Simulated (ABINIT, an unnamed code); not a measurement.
# A GW run on HgS (P3_221) in ABINIT, with inputs changed, part 2 of 2

A base run on HgS (P3_221), then changed inputs.

ABINIT 10.8.3; PBE and many-body steps on it, plane waves. Known limits of the many-body steps: not at the basis limit; no spin-orbit coupling; coarse k mesh.

So far. Step 2 (Screening, 3×3×2 mesh, 157 bands, screening to 114.3 eV): Local fields lower ε∞ by 19 %. On a Γ-centred mesh this coarse the value itself is usually too large, while a short band sum pulls it down. Step 3 (Base): The gap on the mesh goes from 1.68 eV to 2.74 eV, a correction of +1.06 eV.

## (4) Exchange cutoff

Level of this step: G0W0 on PBE, plane waves, norm-conserving pseudopotentials (ABINIT).

run.abi reads:

```
acell 3*1.0 Angstrom
rprim 
  4.430708136521 0.000000000020 0.000000000000
  -2.215354068278 3.837105802972 0.000000000000
  0.000000000000 0.000000000000 9.745591000000
ntypat 2
znucl 80 16
natom 6
typat 1 1 1 2 2 2
xred 
  0.241550000000 -0.000000000000 0.666666666667
  0.758450000000 0.758450000000 -0.000000000000
  0.000000000000 0.241550000000 0.333333333333
  0.543488000000 -0.000000000000 0.166666666667
  0.456512000000 0.456512000000 0.500000000000
  0.000000000000 0.543488000000 0.833333333333
pp_dirpath "pseudos"
pseudos "Hg.upf, S.upf"
ecut 29
ngkpt 3 3 2
nshiftk 1
shiftk 0 0 0
kptopt 1
chksymbreak 0
istwfk *1
occopt 1
irdwfk 1
optdriver 4
nband 157
gwcalctyp 0
ecutsigx 4.3
symsigma 1
nkptgw 2
kptgw 
  0.0000000000 0.0000000000 0.5000000000
  0.0000000000 0.0000000000 0.0000000000
bdgw 
  38 41
  38 42
ecuteps 4.2
irdscr 1
ppmodel 1
indata_prefix "in"
outdata_prefix "out"
tmpdata_prefix "tmp"
```

Command:

```console
OMP_NUM_THREADS=1 mpirun -n 8 abinit run.abi > log
```

Log:

```text
.Version 10.8.3 of ABINIT. v10.8.2 released Aug 2026.

 Symmetries : space group P3_2 2 1 (#154); Bravais hP (primitive hexag.)
[... echo of the input left out ...]
== DATASET  1 ==================================================================
-   mpi_nproc: 8, omp_nthreads: 1 (-1 if OMP is not activated)

--- !DatasetInfo
iteration_state: {dtset: 1, }
dimensions: {natom: 6, nkpt: 6, mband: 157, nsppol: 1, nspinor: 1, nspden: 1, mpw: 8400, }
cutoff_energies: {ecut:  29.0, pawecutdg:  -1.0, }
electrons: {nelect:   7.80000000E+01, charge:   0.00000000E+00, occopt:   1.00000000E+00, tsmear:   1.00000000E-02, }

 SIGMA: Calculation of the GW corrections

 Based on a program developped by R.W. Godby, V. Olevano, G. Onida, and L. Reining.
 Incorporated in ABINIT by V. Olevano, G.-M. Rignanese, and M. Torrent.
.Using double precision arithmetic ; gwpc =  8

[... cell and pseudopotentials left out ...]
--------------------------------------------------------------------------------

 ==== K-mesh for the wavefunctions ====
 Number of points in the irreducible wedge :     6
[... list of points left out ...]
 Together with  6 symmetry operations and time-reversal symmetry
 yields    18 points in the full Brillouin Zone.

 ==== Q-mesh for screening function ====
 Number of points in the irreducible wedge :     6
[... list of points left out ...]
 Together with  6 symmetry operations and time-reversal symmetry
 yields    18 points in the full Brillouin Zone.

 vcoul_init : cutoff-mode = AUXILIARY_FUNCTION
 q-points for optical limit:   1
     1)      0.000010    0.000020    0.000030
 setmesh: FFT mesh size selected  =    30x   30x   72
          total number of points  =        64800

 Number of electrons calculated from density =   78.0000; Expected =   78.0000
[...]
number of omega for Sigma on real axis              0
 max omega for Sigma on real axis  [eV]           0.00
 zcut for avoiding poles [eV]                     0.10

 EPSILON^-1 parameters (SCR file):
 dimension of the eps^-1 matrix on file            461
 dimension of the eps^-1 matrix used               461
 number of plane-waves for wavefunctions          8355
 number of bands                                   157
 number of q-points in IBZ                           6
 number of frequencies                               2
 number of real frequencies                          1
 number of imag frequencies                          1

 matrix elements of self-energy operator (all in [eV])

 Perturbative Calculation

--- !SelfEnergy_ee
iteration_state: {dtset: 1, }
kpoint     : [   0.000,    0.000,    0.500, ]
spin       : 1
KS_gap     :    2.460
QP_gap     :    3.866
Delta_QP_KS:    1.406
data: !SigmaeeData |
     Band     E0 <VxcDFT>   SigX SigC(E0)      Z dSigC/dE  Sig(E)    E-E0       E
       38   3.629 -14.222 -16.408   2.623   0.781  -0.280 -13.881   0.341   3.970
       39   3.629 -14.222 -16.408   2.623   0.781  -0.280 -13.881   0.341   3.970
       40   6.089 -13.891  -9.053  -2.661   0.803  -0.246 -12.144   1.747   7.836
[...]
--- !SelfEnergy_ee
iteration_state: {dtset: 1, }
kpoint     : [   0.000,    0.000,    0.000, ]
spin       : 1
KS_gap     :    1.694
QP_gap     :    3.264
Delta_QP_KS:    1.570
data: !SigmaeeData |
     Band     E0 <VxcDFT>   SigX SigC(E0)      Z dSigC/dE  Sig(E)    E-E0       E
[...]
41   7.068 -11.664  -6.865  -3.113   0.813  -0.229 -10.293   1.371   8.439
       42   7.068 -11.664  -6.865  -3.113   0.813  -0.229 -10.293   1.371   8.439

== END DATASET(S) ==============================================================
================================================================================

 -outvars: echo values of variables after computation  --------
           etotal      0.0000000000E+00
            nband         157
             nkpt           6
          spgroup         154
 [... the other variables as echoed above ...]

 Calculation completed.
```

This step gave:

```
G0W0 gap on the points computed              : 3.223 eV
starting gap on the mesh                     : 1.682 eV
k of the valence top                         : 0, 0, 0.5
k of the conduction bottom                   : 0, 0, 0
Z at the valence top                         : 0.781
Z at the conduction bottom                   : 0.804
least direct G0W0 gap on the computed points : 3.264 eV
```

## (5) More bands than the file holds

run.abi: that of step 4 with these lines changed.

```diff
@@ -28,5 +28,5 @@
 optdriver 4
-nband 157
+nband 984
 gwcalctyp 0
-ecutsigx 4.3
+ecutsigx 29
 symsigma 1
```

Log:

```text
.Version 10.8.3 of ABINIT. v10.8.2 released Aug 2026.

 Symmetries : space group P3_2 2 1 (#154); Bravais hP (primitive hexag.)
================================================================================
 Values of the parameters that define the memory need of the present run
     intxc =       0    ionmov =       0      iscf =       7    lmnmax =       7
     lnmax =       7     mgfft =      90  mpssoang =       4    mqgrid =    4465
     natom =       6  nloc_mem =       1    nspden =       1   nspinor =       1
    nsppol =       1      nsym =       6    n1xccc =    2501    ntypat =       2
    occopt =       1   xclevel =       2
-    mband =         984        mffmem =           1         mkmem =           1
       mpw =        8400          nfft =      182250          nkpt =           6
================================================================================
  Rough estimation (10% accuracy) of disk space for files :
================================================================================

--------------------------------------------------------------------------------
------------- Echo of variables that govern the present computation ------------
--------------------------------------------------------------------------------
 -outvars: echo values of preprocessed input variables --------
            acell      1.8897261259E+00  1.8897261259E+00  1.8897261259E+00 Bohr

             bdgw          38      41      38      42
      chksymbreak           0
             ecut      2.90000000E+01 Hartree
          ecuteps      4.20000000E+00 Hartree
         ecutsigx      2.90000000E+01 Hartree
          ecutwfn      2.90000000E+01 Hartree
-          fftalg         312
           irdscr           1
           irdwfk           1

[...]
SIGMA: Calculation of the GW corrections

 Based on a program developped by R.W. Godby, V. Olevano, G. Onida, and L. Reining.
 Incorporated in ABINIT by V. Olevano, G.-M. Rignanese, and M. Torrent.
.Using double precision arithmetic ; gwpc =  8

 Real(R)+Recip(G) space primitive vectors, cartesian coordinates (Bohr,Bohr^-1):
 R(1)=  8.3728249  0.0000000  0.0000000  G(1)=  0.1194340  0.0689553  0.0000000
 R(2)= -4.1864125  7.2510791  0.0000000  G(2)=  0.0000000  0.1379105  0.0000000
 R(3)=  0.0000000  0.0000000 18.4164979  G(3)=  0.0000000  0.0000000  0.0542991
 Unit cell volume ucvol=  1.1181027E+03 bohr^3
 Angles (23,13,12)=  9.00000000E+01  9.00000000E+01  1.20000000E+02 degrees

--- Pseudopotential description ------------------------------------------------
- Hg Generated using ONCVPSP code by D. R. Hamann
- 80.00000  20.00000  171031                  znucl, zion, pspdat
12 -101130 3 -1 1262                          pspcod,pspxc,lmax,lloc,mmax
     nproj     2     2     2     1
  pspatm : epsatm=   30.47472117
         --- l  ekb(1:nproj) -->
[...]
3    0.937191
 pspatm: atomic psp has been read  and splines computed

- S Generated using ONCVPSP code by D. R. Hamann
- 16.00000   6.00000  171031                  znucl, zion, pspdat
12 -101130 2 -1 1146                          pspcod,pspxc,lmax,lloc,mmax
     nproj     2     2     2     0
  pspatm : epsatm=    9.01821529
         --- l  ekb(1:nproj) -->
[...]
1    3.227080    0.887329
             2   -3.547662   -0.986524
 pspatm: atomic psp has been read  and splines computed

   9.24134713E+03                                ecore*ucvol(ha*bohr**3)
--------------------------------------------------------------------------------

--- !ERROR
message: |
    Number of bands stored WFK file is less than required.
    WFK mband: 360, self-energy nband: 984

--- !ERROR
message: |
    Number of bands stored WFK file is less than required.
    WFK mband: 360, self-energy nband: 984

--- from the log ---
Number of bands stored WFK file is less than required.
    WFK mband: 360, self-energy nband: 984
```

The run stopped with an error.

The program's words: Number of bands stored WFK file is less than required. WFK mband: 360, self-energy nband: 984

The fault put into this input: more bands than the file holds.

## (6) Side by side

```csv
run,mesh,bands,screening cutoff (eV),DFT gap (eV),gap on the mesh (eV),direct (eV),ε∞ used
base,3×3×2,157,114.3,1.682,2.737,2.746,6.33
exchange cutoff,3×3×2,157,114.3,1.682,3.223,3.264,6.33
```

## (7) What came out

| Quantity | Value |
| --- | --- |
| base | 2.737 eV |
| exchange cutoff | 3.223 eV |
| known limits | not at the basis limit; no spin-orbit coupling; coarse k mesh |

In words: Exchange cutoff: +0.486 eV against base (keys changed: ecutsigx). Bands and cutoff are finite, so the gap is not at the basis limit. The miss can reach some tenths of an eV and take either sign; the mesh is an error of its own. In the G0W0 runs levels were corrected at 2 k points alone, so a gap called «on the mesh» is the least over those, and an edge elsewhere would be missed. The 3×3×2 mesh is coarse for this cell, which bears on the long-range parts of exchange and screening. The many-body steps are scalar-relativistic: spin-orbit coupling is not in them.

[Paths, hosts, dates, memory and timing lines, banners, echoed tables and standing remarks are left out of the program output.]

[Logs are printed without paths, hosts, clocks, repeated set-up lines and the standing remarks that a program may print on its own settings, such as how far it seeks lower states.]

[Runs of the session that timed out or met a known fault of the program may be left out.]

[Hosts, paths, dates, database ids (printed as entryN), source tags and the programs' standing remarks are cut or masked in the printed files.]

[G0W0 gaps are taken among the corrected bands and points alone; a level outside them can change the order at an edge.]

[Where the unnamed code stands beside ABINIT at settings called matched, ABINIT's density can come from a denser mesh and the files from another edition; pairs whose starting gaps differed by over 0.03 eV were left out, so agreement reads better than it is.]
